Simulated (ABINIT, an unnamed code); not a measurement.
# TaC (Fm-3m): from the cell to the phonon bands, part 3 of 4

How does TaC (Fm-3m) vibrate, and is this structure a minimum?

ABINIT 10.8.3; DFT PBE, scalar-relativistic, plane waves, PseudoDojo norm-conserving pseudopotentials.

So far. Step 4 (Ground state): The cell stands at -0.28 GPa: the relaxation ran with a smoothed and higher cutoff, and the difference is a stress of the finite basis. Step 5 (Linear response at Γ): The acoustic modes at Γ come out as far as 3.0 cm⁻¹ from zero, where they should vanish, a small numerical error. The relaxed cell has a = 4.475 Å (conventional setting).

The database entry behind the starting cell differs from later determinations by our own check (0.1 to 0.3 % short, probably kX units), so it need not match the best structure at ambient conditions.

## 7. Dispersion

anaddb transforms the dynamical matrices to force constants and back along the path; points of the mesh come back as solved, but for the sum rule and, in polar crystals, the LO-TO term at Γ; the rest is interpolation.

anaddb.abi reads:

```
ddb_filepath "all_DDB"
output_file "anaddb.abo"
outdata_prefix "anaddb"
ifcflag 1
ngqpt 2 2 2
nqshft 1
q1shft 0.0 0.0 0.0
asr 1
chneut 0
dipdip 0
dipquad 0
quadquad 0
enunit 0
eivec 0
nph1l 62
qph1l 
    0.0 0.0 0.0 1.0
    0.05 0.0 0.05 1.0
    0.1 0.0 0.1 1.0
    0.15 0.0 0.15 1.0
    0.2 0.0 0.2 1.0
    0.25 0.0 0.25 1.0
    0.3 0.0 0.3 1.0
    0.35 0.0 0.35 1.0
    0.4 0.0 0.4 1.0
    0.45 0.0 0.45 1.0
    0.5 0.0 0.5 1.0
    0.5125 0.025 0.5125 1.0
    0.525 0.05 0.525 1.0
    0.5375 0.075 0.5375 1.0
    0.55 0.1 0.55 1.0
    0.5625 0.125 0.5625 1.0
    0.575 0.15 0.575 1.0
    0.5875 0.175 0.5875 1.0
    0.6 0.2 0.6 1.0
    0.6125 0.225 0.6125 1.0
    0.625 0.25 0.625 1.0
    0.375 0.375 0.75 1.0
    0.3375 0.3375 0.675 1.0
    0.3 0.3 0.6 1.0
    0.2625 0.2625 0.525 1.0
    0.225 0.225 0.45 1.0
    0.1875 0.1875 0.375 1.0
    0.15 0.15 0.3 1.0
    0.1125 0.1125 0.225 1.0
    0.075 0.075 0.15 1.0
    0.0375 0.0375 0.075 1.0
    0.0 0.0 0.0 1.0
    0.05 0.05 0.05 1.0
    0.1 0.1 0.1 1.0
    0.15 0.15 0.15 1.0
    0.2 0.2 0.2 1.0
    0.25 0.25 0.25 1.0
    0.3 0.3 0.3 1.0
    0.35 0.35 0.35 1.0
    0.4 0.4 0.4 1.0
    0.45 0.45 0.45 1.0
    0.5 0.5 0.5 1.0
    0.5 0.475 0.525 1.0
    0.5 0.45 0.55 1.0
    0.5 0.425 0.575 1.0
    0.5 0.4 0.6 1.0
    0.5 0.375 0.625 1.0
    0.5 0.35 0.65 1.0
    0.5 0.325 0.675 1.0
    0.5 0.3 0.7 1.0
    0.5 0.275 0.725 1.0
    0.5 0.25 0.75 1.0
    0.5 0.225 0.725 1.0
    0.5 0.2 0.7 1.0
    0.5 0.175 0.675 1.0
    0.5 0.15 0.65 1.0
    0.5 0.125 0.625 1.0
    0.5 0.1 0.6 1.0
    0.5 0.075 0.575 1.0
    0.5 0.05 0.55 1.0
    0.5 0.025 0.525 1.0
    0.5 0.0 0.5 1.0
```

mrgddb.in reads:

```
all_DDB
merged
3
dfpt_gammao_DDB
dfpt_qo_DS1_DDB
dfpt_qo_DS2_DDB
```

Launch:

```
> mrgddb < mrgddb.in > mrgddb.log
> OMP_NUM_THREADS=1 anaddb anaddb.abi > anaddb.log
```

anaddb.abo, the main output file:

```text
[banners, grids, parts of the stress and lines that vanish by symmetry left out]
-outvars_anaddb: echo values of input variables ----------------------

 Flags :
[...]
Phonon wavevector (reduced coordinates) :  0.00000  0.00000  0.00000
 Phonon energies in Hartree :
[...]
Phonon frequencies in cm-1    :
-  0.000000E+00  0.000000E+00  0.000000E+00  5.415264E+02  5.415264E+02
-  5.415264E+02
[...]
Phonon wavevector (reduced coordinates) :  0.05000  0.00000  0.05000
 Phonon energies in Hartree :
[...]
Phonon frequencies in cm-1    :
-  1.696854E+01  1.696854E+01  3.472536E+01  5.443093E+02  5.443093E+02
-  5.445996E+02
[...]
Phonon wavevector (reduced coordinates) :  0.10000  0.00000  0.10000
 Phonon energies in Hartree :
[...]
Phonon frequencies in cm-1    :
-  3.373830E+01  3.373830E+01  6.656124E+01  5.518342E+02  5.518342E+02
-  5.532125E+02
[...]
Phonon wavevector (reduced coordinates) :  0.15000  0.00000  0.15000
 Phonon energies in Hartree :
[...]
Phonon frequencies in cm-1    :
-  5.067085E+01  5.067085E+01  9.375128E+01  5.619283E+02  5.619283E+02
-  5.656277E+02
[...]
Phonon wavevector (reduced coordinates) :  0.20000  0.00000  0.20000
 Phonon energies in Hartree :
[...]
Phonon frequencies in cm-1    :
-  6.840631E+01  6.840631E+01  1.160166E+02  5.718544E+02  5.718544E+02
-  5.793606E+02
  Phonon wavevector (reduced coordinates) :  0.25000  0.00000  0.25000
 Phonon energies in Hartree :
[...]
Phonon frequencies in cm-1    :
-  8.705496E+01  8.705496E+01  1.339994E+02  5.792624E+02  5.792624E+02
-  5.919295E+02
  Phonon wavevector (reduced coordinates) :  0.30000  0.00000  0.30000
 Phonon energies in Hartree :
[...]
Phonon frequencies in cm-1    :
-  1.057752E+02  1.057752E+02  1.484239E+02  5.829216E+02  5.829216E+02
-  6.016313E+02
  Phonon wavevector (reduced coordinates) :  0.35000  0.00000  0.35000
 Phonon energies in Hartree :
[...]
Phonon frequencies in cm-1    :
-  1.229989E+02  1.229989E+02  1.596361E+02  5.830026E+02  5.830026E+02
-  6.079224E+02
  Phonon wavevector (reduced coordinates) :  0.40000  0.00000  0.40000
 Phonon energies in Hartree :
[...]
Phonon frequencies in cm-1    :
-  1.369313E+02  1.369313E+02  1.676588E+02  5.808686E+02  5.808686E+02
-  6.112768E+02
  Phonon wavevector (reduced coordinates) :  0.45000  0.00000  0.45000
 Phonon energies in Hartree :
[...]
Phonon frequencies in cm-1    :
-  1.459976E+02  1.459976E+02  1.724515E+02  5.784554E+02  5.784554E+02
-  6.126811E+02
  Phonon wavevector (reduced coordinates) :  0.50000  0.00000  0.50000
 Phonon energies in Hartree :
[...]
Phonon frequencies in cm-1    :
-  1.491427E+02  1.491427E+02  1.740391E+02  5.774321E+02  5.774321E+02
-  6.130313E+02
  Phonon wavevector (reduced coordinates) :  0.51250  0.02500  0.51250
 Phonon energies in Hartree :
[...]
Phonon frequencies in cm-1    :
-  1.490230E+02  1.491507E+02  1.737838E+02  5.775955E+02  5.778294E+02
-  6.131643E+02
  Phonon wavevector (reduced coordinates) :  0.52500  0.05000  0.52500
 Phonon energies in Hartree :
[...]
Phonon frequencies in cm-1    :
-  1.486637E+02  1.491705E+02  1.730202E+02  5.780806E+02  5.790095E+02
-  6.135578E+02
  Phonon wavevector (reduced coordinates) :  0.53750  0.07500  0.53750
 Phonon energies in Hartree :
[...]
Phonon frequencies in cm-1    :
-  1.480645E+02  1.491896E+02  1.717551E+02  5.788719E+02  5.809371E+02
-  6.141952E+02
[...]
Phonon wavevector (reduced coordinates) :  0.50000  0.47500  0.52500
 Phonon energies in Hartree :
[...]
Phonon frequencies in cm-1    :
-  8.402749E+01  8.427719E+01  1.234188E+02  6.132918E+02  6.139305E+02
-  6.650266E+02
  Phonon wavevector (reduced coordinates) :  0.50000  0.45000  0.55000
 Phonon energies in Hartree :
[...]
Phonon frequencies in cm-1    :
-  8.942897E+01  9.031433E+01  1.257704E+02  6.115328E+02  6.140110E+02
-  6.618208E+02
  Phonon wavevector (reduced coordinates) :  0.50000  0.42500  0.57500
 Phonon energies in Hartree :
[...]
Phonon frequencies in cm-1    :
-  9.728670E+01  9.894775E+01  1.293110E+02  6.088423E+02  6.141377E+02
-  6.567474E+02
  Phonon wavevector (reduced coordinates) :  0.50000  0.40000  0.60000
 Phonon energies in Hartree :
[...]
Phonon frequencies in cm-1    :
-  1.064454E+02  1.087916E+02  1.335633E+02  6.055555E+02  6.142998E+02
-  6.501968E+02
  Phonon wavevector (reduced coordinates) :  0.50000  0.37500  0.62500
 Phonon energies in Hartree :
[...]
Phonon frequencies in cm-1    :
-  1.158895E+02  1.186729E+02  1.379966E+02  6.020878E+02  6.144826E+02
-  6.426880E+02
  Phonon wavevector (reduced coordinates) :  0.50000  0.35000  0.65000
 Phonon energies in Hartree :
[...]
Phonon frequencies in cm-1    :
-  1.248281E+02  1.277084E+02  1.420946E+02  5.988793E+02  6.146687E+02
-  6.348441E+02
[...]
Phonon wavevector (reduced coordinates) :  0.50000  0.02500  0.52500
 Phonon energies in Hartree :
[...]
Phonon frequencies in cm-1    :
-  1.489134E+02  1.491508E+02  1.735308E+02  5.778254E+02  5.781551E+02
-  6.132947E+02
  Phonon wavevector (reduced coordinates) :  0.50000  0.00000  0.50000
 Phonon energies in Hartree :
[...]
Phonon frequencies in cm-1    :
-  1.491427E+02  1.491427E+02  1.740391E+02  5.774321E+02  5.774321E+02
-  6.130313E+02
-
```

This step gave:

```yaml
lowest_frequency_on_the_path: 0 cm⁻¹
```

Anaddb. The phonon branches at the labelled points (cm⁻¹):

```
    point  branch 1  branch 2  branch 3  branch 4  branch 5  branch 6
        Γ         0         0         0       542       542       542
  halfway        87        87       134       579       579       592
        X       149       149       174       577       577       613
  halfway       146       149       168       581       587       616
        U       137       148       150       590       608       622
jump to K       137       148       150       590       608       622
  halfway        75        93       117       582       597       613
        Γ         0         0         0       542       542       542
  halfway        71        71        99       577       577       605
        L        82        82       123       614       614       666
  halfway       116       119       138       602       614       643
        W       146       146       148       594       615       615
  halfway       145       149       163       586       593       618
        X       149       149       174       577       577       613
```

The phonon branches as a text plot (rows in cm⁻¹):

```
    652 |                                     *********
    624 |         ***************            *  *****************
    597 |      ***     ***********         *****    ***********
    569 |   ****  ******        *****     ***                  **
    541 |***                        ******
    513 |
    486 |
    458 |
    430 |
    402 |
    375 |
    347 |
    319 |
    291 |
    264 |
    236 |
    208 |
    180 |         ******                                       **
    153 |       **  *********                          **********
    125 |    *** ***      *******             ***********
     97 |   *  **            *******       ***    ****
     69 |  * **                 *****     ********
     42 | ***                     ****   **
     14 |**                          ****
         Γ           X  U|K            Γ         L        W     X
```

All branches are real along the path.

## 8. Sums over the zone

Sums over the zone need many more wavevectors than were solved, so the interpolation is sampled on a dense mesh.

anaddb.abi reads:

```
ddb_filepath "all_DDB"
output_file "anaddb.abo"
outdata_prefix "anaddb"
ifcflag 1
ngqpt 2 2 2
nqshft 1
q1shft 0.0 0.0 0.0
asr 1
chneut 0
dipdip 0
dipquad 0
quadquad 0
prtdos 2
ng2qpt 17 17 17
dosdeltae 4.5563e-06
ntemper 11
temperinc 100.0
tempermin 0.0
```

Launch:

```
> OMP_NUM_THREADS=1 anaddb anaddb.abi > anaddb.log
```

anaddb.abo, the main output file:

```text
-outvars_anaddb: echo values of input variables ----------------------

 Flags :
     ifcflag         1
 Miscellaneous information :
         asr         1
      chneut         0
 Interatomic Force Constants Inputs :
      dipdip         0
     dipquad         0
    quadquad         0
      ifcana         0
      ifcout         0
 Description of grid 1 :
        brav         1
       ngqpt         2         2         2
      nqshft         1
      q1shft
                     0.00000000E+00  0.00000000E+00  0.00000000E+00
 Phonon DOS information :
   dosdeltae  4.55630000E-06
    dossmear  4.55633525E-06
 Description of grid 2 (Fourier interp. or BZ sampling):
      ng2qpt        17        17        17
      ngrids         4
      q2shft         0.00000000E+00  0.00000000E+00  0.00000000E+00

================================================================================

 read the DDB information and perform some checks

  ==== Info on the Cryst% object ====
 Real(R)+Recip(G) space primitive vectors, cartesian coordinates (Bohr,Bohr^-1):
 R(1)=  0.0000000  4.2282406  4.2282406  G(1)= -0.1182525  0.1182525  0.1182525
 R(2)=  4.2282406  0.0000000  4.2282406  G(2)=  0.1182525 -0.1182525  0.1182525
 R(3)=  4.2282406  4.2282406  0.0000000  G(3)=  0.1182525  0.1182525 -0.1182525
 Unit cell volume ucvol=  1.5118512E+02 bohr^3
 Angles (23,13,12)=  6.00000000E+01  6.00000000E+01  6.00000000E+01 degrees
 Time-reversal symmetry is present
 Reduced atomic positions [iatom, xred, symbol]:
    1)    0.0000000  0.0000000  0.0000000  Ta
    2)    0.5000000  0.5000000  0.5000000   C

 DDB file with 3 blocks has been read.

================================================================================

 Calculation of the interatomic forces

       Homogeneous q point set in the B.Z.
 Grid q points  :        8
  1)   0.00000000E+00  0.00000000E+00  0.00000000E+00
  2)   5.00000000E-01  0.00000000E+00  0.00000000E+00
  3)   0.00000000E+00  5.00000000E-01  0.00000000E+00
  4)   5.00000000E-01  5.00000000E-01  0.00000000E+00
  5)   0.00000000E+00  0.00000000E+00  5.00000000E-01
  6)   5.00000000E-01  0.00000000E+00  5.00000000E-01
  7)   0.00000000E+00  5.00000000E-01  5.00000000E-01
  8)   5.00000000E-01  5.00000000E-01  5.00000000E-01

 The interatomic forces have been obtained

================================================================================

 Calculation of phonon density of states

 Average speed of sound partial sums:     0.1282287460E-02 (at units)
-                                   =           2.8052 [km/s]

 Debye frequency from partial sums:     0.9382085115E-03 (Ha)
-                                 =     0.6173115457E+01 (THz)
-Debye temperature from partial sums:     0.2962628160E+03 (K)

 Average speed of sound:     0.1597931976E-02 (at units)
-                      =           3.4958 [km/s]

 Debye frequency from DOS:     0.1169155457E-02 (Ha)
-                        =     0.7692673359E+01 (THz)
-Debye temperature from DOS:     0.3691900933E+03 (K)

-
```

Numbers from this step:

```
share of modes beyond 3i cm⁻¹ on the dense interpolated mesh : 0
```

The phonon density of states has structure finer than the step of the table below, so its rows give means over 25 cm⁻¹, whole bins alone (the curve runs from -30 to 694 cm⁻¹). Peaks (cm⁻¹: height): 142.0: 0.0554, 594.0: 0.0717, 614.0: 0.0696.

Tetrahedra. Phonon density of states against wavenumber; means over each step:

| wavenumber (cm⁻¹) | phonon density of states (1/cm⁻¹/cell) |
| --- | --- |
| 0 | 9.0e-6 |
| 25 | 6.2e-4 |
| 50 | 0.00357 |
| 75 | 0.0131 |
| 100 | 0.0274 |
| 125 | 0.0420 |
| 150 | 0.0313 |
| 175 | 0.00206 |
| 200 | 0 |
| 225 | 0 |
| 250 | 0 |
| 275 | 0 |
| 300 | 0 |
| 325 | 0 |
| 350 | 0 |
| 375 | 0 |
| 400 | 0 |
| 425 | 0 |
| 450 | 0 |
| 475 | 0 |
| 500 | 0 |
| 525 | 0 |
| 550 | 0.00288 |
| 575 | 0.0189 |
| 600 | 0.0553 |
| 625 | 0.0348 |
| 650 | 0.00808 |
| 675 | 2.4e-4 |

(Part 3 of 4 ends here.)

[Host names and launcher messages were left out of these logs when they were recorded.]

[Logs are printed without paths, hosts, clocks, repeated set-up lines and the standing remarks that a program may print on its own settings, such as how far it seeks lower states.]

[Hosts, paths, dates, database ids (printed as entryN), source tags and the programs' standing remarks are cut or masked in the printed files.]
